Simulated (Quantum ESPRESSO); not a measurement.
# Magnetic state of NiS2 (Vaesite) from several starts, part 2 of 3

A self-consistent run ends on one state, which hangs on the start. Several orders of NiS2 (Vaesite) are started in Quantum ESPRESSO and their energies compared.

Quantum ESPRESSO 7.5; PBE with U = 6 eV on Ni d (ortho-atomic projectors); plane waves with GBRV 1.5 PBE potentials, no spin-orbit coupling.

So far, absolute magnetization (μB): step 2 (run 1, typed as ferro ++++) 8.03.

## (3) Start 2: antiferro ++−−

Input file pw.in:

```
&CONTROL
  calculation = 'scf'
  prefix = 'pwscf'
  outdir = './tmp'
  pseudo_dir = './pseudo'
  disk_io = 'nowf'
  tprnfor = .true.
  tstress = .true.
/
&SYSTEM
  ibrav = 0
  celldm(1) = 8
  nat = 12
  ntyp = 3
  ecutwfc = 40
  ecutrho = 280
  nbnd = 76
  occupations = 'smearing'
  smearing = 'fd'
  degauss = 0.00734986
  nspin = 2
  starting_magnetization(1) = 0.1111
  starting_magnetization(2) = -0.1111
  starting_magnetization(3) = 0
/
&ELECTRONS
  conv_thr = 2.4d-08
  electron_maxstep = 150
  mixing_beta = 0.3
/
ATOMIC_SPECIES
Ni1    58.6934 ni_pbe_v1.4.uspp.F.UPF
Ni2    58.6934 ni_pbe_v1.4.uspp.F.UPF
S      32.0600 s_pbe_v1.4.uspp.F.UPF
CELL_PARAMETERS alat
   1.3434299235730    0.0000000000000    0.0000000000000
   0.0000000000000    1.3434299235730    0.0000000000000
   0.0000000000000    0.0000000000000    1.3434299235730
ATOMIC_POSITIONS crystal
Ni1     0.0000000000    0.0000000000    0.0000000000
Ni1     0.5000000000    0.0000000000    0.5000000000
Ni2     0.5000000000    0.5000000000    0.0000000000
Ni2     0.0000000000    0.5000000000    0.5000000000
S       0.3955000000    0.3955000000    0.3955000000
S       0.1045000000    0.6045000000    0.8955000000
S       0.8955000000    0.1045000000    0.6045000000
S       0.6045000000    0.8955000000    0.1045000000
S       0.6045000000    0.6045000000    0.6045000000
S       0.8955000000    0.3955000000    0.1045000000
S       0.1045000000    0.8955000000    0.3955000000
S       0.3955000000    0.1045000000    0.8955000000
K_POINTS automatic
4 4 4 0 0 0
HUBBARD {ortho-atomic}
U Ni1-3d 6.0000
U Ni2-3d 6.0000
```

On the command line:

```bash
> OMP_NUM_THREADS=1 mpirun -n 8 pw.x -nk 8 -in pw.in > pw.out
```

Output:

```text
[banner, memory and clock lines left out]
Program PWSCF v.7.5 starts

     Message from routine setup:
     using ibrav=0 with symmetry is DISCOURAGED, use correct ibrav instead

     bravais-lattice index     =            0
     lattice parameter (alat)  =       8.0000  a.u.
     unit-cell volume          =    1241.4094 (a.u.)^3
     number of atoms/cell      =           12
     number of atomic types    =            3
     number of electrons       =       120.00
     number of Kohn-Sham states=           76
     kinetic-energy cutoff     =      40.0000  Ry
     charge density cutoff     =     280.0000  Ry
     scf convergence threshold =      2.4E-08
     mixing beta               =       0.3000
     number of iterations used =            8  plain     mixing
     Exchange-correlation=  SLA  PW   PBX  PBC
                           (   1   4   3   4   0   0   0)
     Hubbard projectors: ortho-atomic
     Hubbard parameters of DFT+U (Dudarev formulation) in eV:
     U(Ni1-3d) =  6.0000
     U(Ni2-3d) =  6.0000

     Internal variables: lda_plus_u =T, lda_plus_u_kind = 0

     Internal variables: orbital_resolved =F, hub_pot_fix =F, apply_U = F

     celldm(1)=   8.000000  celldm(2)=   0.000000  celldm(3)=   0.000000
     celldm(4)=   0.000000  celldm(5)=   0.000000  celldm(6)=   0.000000

     crystal axes: (cart. coord. in units of alat)
               a(1) = (   1.343430   0.000000   0.000000 )
               a(2) = (   0.000000   1.343430   0.000000 )
               a(3) = (   0.000000   0.000000   1.343430 )

     reciprocal axes: (cart. coord. in units 2 pi/alat)
               b(1) = (  0.744363  0.000000  0.000000 )
               b(2) = (  0.000000  0.744363  0.000000 )
               b(3) = (  0.000000  0.000000  0.744363 )

     PseudoPot. # 1 for Ni read from file:
     ni_pbe_v1.4.uspp.F.UPF
     Pseudo is Ultrasoft + core correction, Zval = 18.0

     PseudoPot. # 2 for Ni read from file:
     ni_pbe_v1.4.uspp.F.UPF
     Pseudo is Ultrasoft + core correction, Zval = 18.0

     PseudoPot. # 3 for S  read from file:
     s_pbe_v1.4.uspp.F.UPF
     Pseudo is Ultrasoft + core correction, Zval =  6.0

     atomic species   valence    mass     pseudopotential
     Ni1              18.00    58.69340     Ni( 1.00)
     Ni2              18.00    58.69340     Ni( 1.00)
     S                 6.00    32.06000     S ( 1.00)

     Starting magnetic structure
     atomic species   magnetization
     Ni1             0.111
     Ni2            -0.111
     S               0.000

      4 Sym. Ops., with inversion, found ( 2 have fractional translation)

   Cartesian axes

     site n.     atom                  positions (alat units)
         1        Ni1    tau(   1) = (   0.0000000   0.0000000   0.0000000  )
         2        Ni1    tau(   2) = (   0.6717150   0.0000000   0.6717150  )
         3        Ni2    tau(   3) = (   0.6717150   0.6717150   0.0000000  )
         4        Ni2    tau(   4) = (   0.0000000   0.6717150   0.6717150  )
         5        S      tau(   5) = (   0.5313265   0.5313265   0.5313265  )
         6        S      tau(   6) = (   0.1403884   0.8121034   1.2030415  )
         7        S      tau(   7) = (   1.2030415   0.1403884   0.8121034  )
         8        S      tau(   8) = (   0.8121034   1.2030415   0.1403884  )
         9        S      tau(   9) = (   0.8121034   0.8121034   0.8121034  )
        10        S      tau(  10) = (   1.2030415   0.5313265   0.1403884  )
        11        S      tau(  11) = (   0.1403884   1.2030415   0.5313265  )
        12        S      tau(  12) = (   0.5313265   0.1403884   1.2030415  )

     number of k points=    30  Fermi-Dirac smearing, width (Ry)=  0.0073
                       cart. coord. in units 2pi/alat
        k(    1) = (   0.0000000   0.0000000   0.0000000), wk =   0.0156250
        k(    2) = (   0.0000000   0.0000000   0.1860908), wk =   0.0312500
        k(    3) = (   0.0000000   0.0000000  -0.3721817), wk =   0.0156250
        k(    4) = (   0.0000000   0.1860908   0.1860908), wk =   0.0625000
        k(    5) = (   0.0000000   0.1860908  -0.3721817), wk =   0.0312500
        [... 25 further k-points ...]

     Dense  grid:    98289 G-vectors     FFT dimensions: (  60,  60,  60)

     Smooth grid:    42499 G-vectors     FFT dimensions: (  48,  45,  48)

     Check: negative core charge=   -0.000007
     Generating pointlists ...
     new r_m :   0.2340 (alat units)  1.8718 (a.u.) for type    1
     new r_m :   0.2340 (alat units)  1.8718 (a.u.) for type    2
     new r_m :   0.2006 (alat units)  1.6049 (a.u.) for type    3

     Initial potential from superposition of free atoms

     starting charge     111.9997, renormalised to     120.0000

     STARTING HUBBARD OCCUPATIONS:

     =================== HUBBARD OCCUPATIONS ===================
     ------------------------ ATOM    1 ------------------------
     Tr[ns(  1)] (up, down, total) =   5.00000  3.00000  8.00000
     Atomic magnetic moment for atom   1 =   2.00000
     [... lines left out ...]
     ------------------------ ATOM    2 ------------------------
     Tr[ns(  2)] (up, down, total) =   5.00000  3.00000  8.00000
     Atomic magnetic moment for atom   2 =   2.00000
     [... lines left out ...]
[...]
Atomic wfc used for Hubbard projectors are orthogonalized

     Starting wfcs are   84 randomized atomic wfcs

     Self-consistent Calculation

     iteration #  1     ecut=    40.00 Ry     beta= 0.30
     Davidson diagonalization with overlap
     ethr =  1.00E-02,  avg # of iterations =  6.0

     =================== HUBBARD OCCUPATIONS ===================
     ------------------------ ATOM    1 ------------------------
     Tr[ns(  1)] (up, down, total) =   1.81759  0.53026  2.34785
     Atomic magnetic moment for atom   1 =   1.28733
     [... lines left out ...]
     ------------------------ ATOM    2 ------------------------
     Tr[ns(  2)] (up, down, total) =   1.81759  0.53026  2.34785
     Atomic magnetic moment for atom   2 =   1.28733
     [... lines left out ...]
     ------------------------ ATOM    3 ------------------------
     Tr[ns(  3)] (up, down, total) =   0.52999  1.81785  2.34784
     Atomic magnetic moment for atom   3 =  -1.28785
     [... lines left out ...]
     ------------------------ ATOM    4 ------------------------
     Tr[ns(  4)] (up, down, total) =   0.52999  1.81785  2.34784
     Atomic magnetic moment for atom   4 =  -1.28785
     [... lines left out ...]
     Number of occupied Hubbard levels =    9.3914

     total energy              =   -1510.93305636 Ry
     estimated scf accuracy    <     154.95412151 Ry

     total magnetization       =    -0.00 Bohr mag/cell
     absolute magnetization    =     6.04 Bohr mag/cell

     iteration #  2     ecut=    40.00 Ry     beta= 0.30
     Davidson diagonalization with overlap
     ethr =  1.00E-02,  avg # of iterations =  3.0

     total energy              =   -1562.44281765 Ry
     estimated scf accuracy    <      80.58363474 Ry

     total magnetization       =     0.00 Bohr mag/cell
     absolute magnetization    =     0.52 Bohr mag/cell

     [... further iterations left out ...]

     iteration # 25     ecut=    40.00 Ry     beta= 0.30
     Davidson diagonalization with overlap
     ethr =  5.73E-11,  avg # of iterations =  2.0

     total energy              =   -1565.47196212 Ry
     estimated scf accuracy    <       0.00000003 Ry

     total magnetization       =     0.00 Bohr mag/cell
     absolute magnetization    =     6.98 Bohr mag/cell

     iteration # 26     ecut=    40.00 Ry     beta= 0.30
     Davidson diagonalization with overlap
     ethr =  2.86E-11,  avg # of iterations =  2.0

     Magnetic moment per site  (integrated on atomic sphere of radius R)
     atom   1 (R=0.234)  charge= 16.3373  magn=  1.4705
     atom   2 (R=0.234)  charge= 16.3373  magn=  1.4705
     atom   3 (R=0.234)  charge= 16.3373  magn= -1.4705
     atom   4 (R=0.234)  charge= 16.3373  magn= -1.4705
     atom   5 (R=0.201)  charge=  3.0853  magn= -0.0398
     atom   6 (R=0.201)  charge=  3.0853  magn= -0.0398
     atom   7 (R=0.201)  charge=  3.0853  magn=  0.0398
     atom   8 (R=0.201)  charge=  3.0853  magn=  0.0398
     atom   9 (R=0.201)  charge=  3.0853  magn= -0.0398
     atom  10 (R=0.201)  charge=  3.0853  magn= -0.0398
     atom  11 (R=0.201)  charge=  3.0853  magn=  0.0398
     atom  12 (R=0.201)  charge=  3.0853  magn=  0.0398

     End of self-consistent calculation

     =================== HUBBARD OCCUPATIONS ===================
     ------------------------ ATOM    1 ------------------------
     Tr[ns(  1)] (up, down, total) =   4.93860  3.48671  8.42531
     Atomic magnetic moment for atom   1 =   1.45190
     [... lines left out ...]
     ------------------------ ATOM    2 ------------------------
     Tr[ns(  2)] (up, down, total) =   4.93860  3.48671  8.42531
     Atomic magnetic moment for atom   2 =   1.45190
     [... lines left out ...]
     ------------------------ ATOM    3 ------------------------
     Tr[ns(  3)] (up, down, total) =   3.48672  4.93860  8.42532
     Atomic magnetic moment for atom   3 =  -1.45188
     [... lines left out ...]
     ------------------------ ATOM    4 ------------------------
     Tr[ns(  4)] (up, down, total) =   3.48672  4.93860  8.42532
     Atomic magnetic moment for atom   4 =  -1.45188
     [... lines left out ...]
     Number of occupied Hubbard levels =   33.7013

     [... lines left out ...]
     the Fermi energy is    11.1944 ev

!    total energy              =   -1565.47196221 Ry
     estimated scf accuracy    <       0.00000002 Ry
     smearing contrib. (-TS)   =      -0.00066067 Ry
     internal energy E=F+TS    =   -1565.47130154 Ry

     The total energy is F=E-TS. E is the sum of the following terms:
     one-electron contribution =   -1137.70064498 Ry
     hartree contribution      =     625.09882850 Ry
     xc contribution           =    -210.29905772 Ry
     ewald contribution        =    -843.03265995 Ry
     Hubbard energy            =       0.46223262 Ry

     total magnetization       =     0.00 Bohr mag/cell
     absolute magnetization    =     6.98 Bohr mag/cell

     convergence has been achieved in  26 iterations

     Forces acting on atoms (cartesian axes, Ry/au):

     atom    1 type  1   force =     0.00000000    0.00000000    0.00000000
     atom    2 type  1   force =    -0.00000000    0.00000000    0.00000000
     atom    3 type  2   force =     0.00000000    0.00000000    0.00000000
     atom    4 type  2   force =     0.00000000    0.00000000    0.00000000
     atom    5 type  3   force =    -0.00323956   -0.00574514   -0.00199764
     atom    6 type  3   force =     0.00323956    0.00574514   -0.00199764
     atom    7 type  3   force =    -0.00324048    0.00574482    0.00199867
     atom    8 type  3   force =     0.00324048   -0.00574482    0.00199867
     atom    9 type  3   force =     0.00323956    0.00574514    0.00199764
     atom   10 type  3   force =    -0.00323956   -0.00574514    0.00199764
     atom   11 type  3   force =     0.00324048   -0.00574482   -0.00199867
     atom   12 type  3   force =    -0.00324048    0.00574482   -0.00199867

     Total force =     0.019493     Total SCF correction =     0.000012

     Computing stress (Cartesian axis) and pressure

          total   stress  (Ry/bohr**3)                   (kbar)     P=       53.50
   0.00036817   0.00000034   0.00000000           54.16        0.05        0.00
   0.00000034   0.00036994   0.00000000            0.05       54.42        0.00
   0.00000000   0.00000000   0.00035290            0.00        0.00       51.91
```

The job ended after 7.5 min (8 MPI ranks of Arm Neoverse N1, shared host; peak memory 2 GiB; 60 min of CPU time).

Spin moment in the atom's sphere by atom:

| atom | spin moment in the atom's sphere (μB) |
| --- | --- |
| Ni1 | 1.47 |
| Ni2 | 1.47 |
| Ni3 | -1.47 |
| Ni4 | -1.47 |
| S5 | -0.04 |
| S6 | -0.04 |
| S7 | 0.04 |
| S8 | 0.04 |
| S9 | -0.04 |
| S10 | -0.04 |
| S11 | 0.04 |
| S12 | 0.04 |

Numbers from this step:

| Property | Result |
| --- | --- |
| smearing term TS | 0.008989 eV |
| pressure | 5.350 GPa |
| magnetization | 0 μB |
| absolute magnetization | 6.977 μB |
| final state | antiferromagnetic |

## (4) Run 3 (antiferro q=(1/2,1/2,1/2) +−+−+−+−)

This order needs a doubled cell of 24 atoms. The wavevector q is in fractions of the reciprocal vectors of the crystal's primitive cell, as the cells of these inputs are built from it; moments change sign between cells as cos(2π q·R).

Input file pw.in:

```
&CONTROL
  calculation = 'scf'
  prefix = 'pwscf'
  outdir = './tmp'
  pseudo_dir = './pseudo'
  disk_io = 'nowf'
  tprnfor = .true.
  tstress = .true.
/
&SYSTEM
  ibrav = 0
  celldm(1) = 8
  nat = 24
  ntyp = 3
  ecutwfc = 40
  ecutrho = 280
  nbnd = 148
  occupations = 'smearing'
  smearing = 'fd'
  degauss = 0.00734986
  nspin = 2
  starting_magnetization(1) = 0.1111
  starting_magnetization(2) = -0.1111
  starting_magnetization(3) = 0
/
&ELECTRONS
  conv_thr = 4.8d-08
  electron_maxstep = 150
  mixing_beta = 0.3
/
ATOMIC_SPECIES
Ni1    58.6934 ni_pbe_v1.4.uspp.F.UPF
Ni2    58.6934 ni_pbe_v1.4.uspp.F.UPF
S      32.0600 s_pbe_v1.4.uspp.F.UPF
CELL_PARAMETERS alat
   2.6868598471460    0.0000000000000    0.0000000000000
   1.3434299235730    1.3434299235730    0.0000000000000
   1.3434299235730    0.0000000000000    1.3434299235730
ATOMIC_POSITIONS crystal
Ni1     0.0000000000    0.0000000000    0.0000000000
Ni2     0.5000000000    0.0000000000    0.0000000000
Ni1     0.0000000000    0.0000000000    0.5000000000
Ni2     0.5000000000    0.0000000000    0.5000000000
Ni1     0.0000000000    0.5000000000    0.0000000000
Ni2     0.5000000000    0.5000000000    0.0000000000
Ni1     0.5000000000    0.5000000000    0.5000000000
Ni2     0.0000000000    0.5000000000    0.5000000000
S       0.8022500000    0.3955000000    0.3955000000
S       0.3022500000    0.3955000000    0.3955000000
S       0.3022500000    0.6045000000    0.8955000000
S       0.8022500000    0.6045000000    0.8955000000
S       0.0932500000    0.1045000000    0.6045000000
S       0.5932500000    0.1045000000    0.6045000000
S       0.8022500000    0.8955000000    0.1045000000
S       0.3022500000    0.8955000000    0.1045000000
S       0.6977500000    0.6045000000    0.6045000000
S       0.1977500000    0.6045000000    0.6045000000
S       0.1977500000    0.3955000000    0.1045000000
S       0.6977500000    0.3955000000    0.1045000000
S       0.4067500000    0.8955000000    0.3955000000
S       0.9067500000    0.8955000000    0.3955000000
S       0.6977500000    0.1045000000    0.8955000000
S       0.1977500000    0.1045000000    0.8955000000
K_POINTS automatic
2 4 4 0 0 0
HUBBARD {ortho-atomic}
U Ni1-3d 6.0000
U Ni2-3d 6.0000
```

On the command line:

```bash
> OMP_NUM_THREADS=1 mpirun -n 8 pw.x -nk 4 -in pw.in > pw.out
```

Output:

```text
     [... lines left out ...]
Program PWSCF v.7.5 starts
     [... lines left out ...]
     number of atoms/cell      =           24
     [... lines left out ...]
     number of electrons       =       240.00
     number of Kohn-Sham states=          148
     kinetic-energy cutoff     =      40.0000  Ry
     charge density cutoff     =     280.0000  Ry
     scf convergence threshold =      4.8E-08
     [... lines left out ...]
      6 Sym. Ops., with inversion, found
     [... lines left out ...]
     number of k points=     8  Fermi-Dirac smearing, width (Ry)=  0.0073
     [... lines left out ...]
     iteration # 24     ecut=    40.00 Ry     beta= 0.30
     [... lines left out ...]
     Magnetic moment per site  (integrated on atomic sphere of radius R)
     atom   1 (R=0.234)  charge= 16.3399  magn=  1.4615
     atom   2 (R=0.234)  charge= 16.3399  magn= -1.4615
     atom   3 (R=0.234)  charge= 16.3378  magn=  1.4659
     atom   4 (R=0.234)  charge= 16.3378  magn= -1.4658
     atom   5 (R=0.234)  charge= 16.3377  magn=  1.4659
     atom   6 (R=0.234)  charge= 16.3378  magn= -1.4658
     atom   7 (R=0.234)  charge= 16.3374  magn=  1.4658
     atom   8 (R=0.234)  charge= 16.3374  magn= -1.4658
     atom   9 (R=0.201)  charge=  3.0858  magn=  0.1103
     atom  10 (R=0.201)  charge=  3.0858  magn= -0.1103
[...]
atom  15 (R=0.201)  charge=  3.0856  magn=  0.0375
     atom  16 (R=0.201)  charge=  3.0856  magn= -0.0375
     atom  17 (R=0.201)  charge=  3.0858  magn= -0.1103
     atom  18 (R=0.201)  charge=  3.0858  magn=  0.1103
     atom  19 (R=0.201)  charge=  3.0855  magn= -0.0375
     atom  20 (R=0.201)  charge=  3.0855  magn=  0.0375
     atom  21 (R=0.201)  charge=  3.0855  magn= -0.0375
     atom  22 (R=0.201)  charge=  3.0855  magn=  0.0375
     atom  23 (R=0.201)  charge=  3.0856  magn= -0.0375
     atom  24 (R=0.201)  charge=  3.0856  magn=  0.0375
     [... lines left out ...]
     Tr[ns(  1)] (up, down, total) =   4.93857  3.49214  8.43071
     [... lines left out ...]
     Tr[ns(  2)] (up, down, total) =   3.49214  4.93857  8.43072
     [... lines left out ...]
     Tr[ns(  3)] (up, down, total) =   4.93906  3.48788  8.42695
     [... lines left out ...]
     Tr[ns(  4)] (up, down, total) =   3.48791  4.93907  8.42698
     [... lines left out ...]
     Tr[ns(  5)] (up, down, total) =   4.93906  3.48788  8.42695
     [... lines left out ...]
     Tr[ns(  6)] (up, down, total) =   3.48791  4.93907  8.42698
     [... lines left out ...]
     Tr[ns(  7)] (up, down, total) =   4.93906  3.48788  8.42695
     [... lines left out ...]
     Tr[ns(  8)] (up, down, total) =   3.48791  4.93907  8.42698
     [... lines left out ...]
     the Fermi energy is    10.8428 ev
!    total energy              =   -3130.94565485 Ry
     estimated scf accuracy    <       0.00000005 Ry
     smearing contrib. (-TS)   =      -0.00011980 Ry
     [... lines left out ...]
     total magnetization       =     0.00 Bohr mag/cell
     absolute magnetization    =    14.08 Bohr mag/cell
     convergence has been achieved in  24 iterations
     [... lines left out ...]
     Total force =     0.012111     Total SCF correction =     0.000145
     [... lines left out ...]
          total   stress  (Ry/bohr**3)                   (kbar)     P=       53.53
     [... lines left out ...]
```

The job ended after 14 min (8 MPI ranks; peak memory 3.1 GiB; 1.8 h of CPU time).

Spin moment in the atom's sphere by atom:

| atom | spin moment in the atom's sphere (μB) |
| --- | --- |
| Ni1 | 1.46 |
| Ni2 | -1.46 |
| Ni3 | 1.47 |
| Ni4 | -1.47 |
| Ni5 | 1.47 |
| Ni6 | -1.47 |
| Ni7 | 1.47 |
| Ni8 | -1.47 |
| S9 | 0.11 |
| S10 | -0.11 |
| S11 | 0.04 |
| S12 | -0.04 |
| S13 | 0.04 |
| S14 | -0.04 |
| S15 | 0.04 |
| S16 | -0.04 |
| S17 | -0.11 |
| S18 | 0.11 |
| S19 | -0.04 |
| S20 | 0.04 |
| S21 | -0.04 |
| S22 | 0.04 |
| S23 | -0.04 |
| S24 | 0.04 |

This step gave:

```yaml
smearing_term_ts: 0.001630 eV
pressure: 5.353 GPa
magnetization: 0 μB
absolute_magnetization: 14.08 μB
final_state: antiferromagnetic
```

(Continued in part 3 of 3.)

[Logs and program files are shortened in this print: banners, set-up blocks, solver, clock and traceback lines can be left out without a mark of their own.]

[Logs are printed without paths, hosts, clocks, repeated set-up lines and the standing remarks that a program may print on its own settings, such as how far it seeks lower states.]

[Hosts, paths, dates, database ids (printed as entryN), source tags and the programs' standing remarks are cut or masked in the printed files.]

[Where a cell is said to come from a database of computed structures, the database is the Materials Project.]
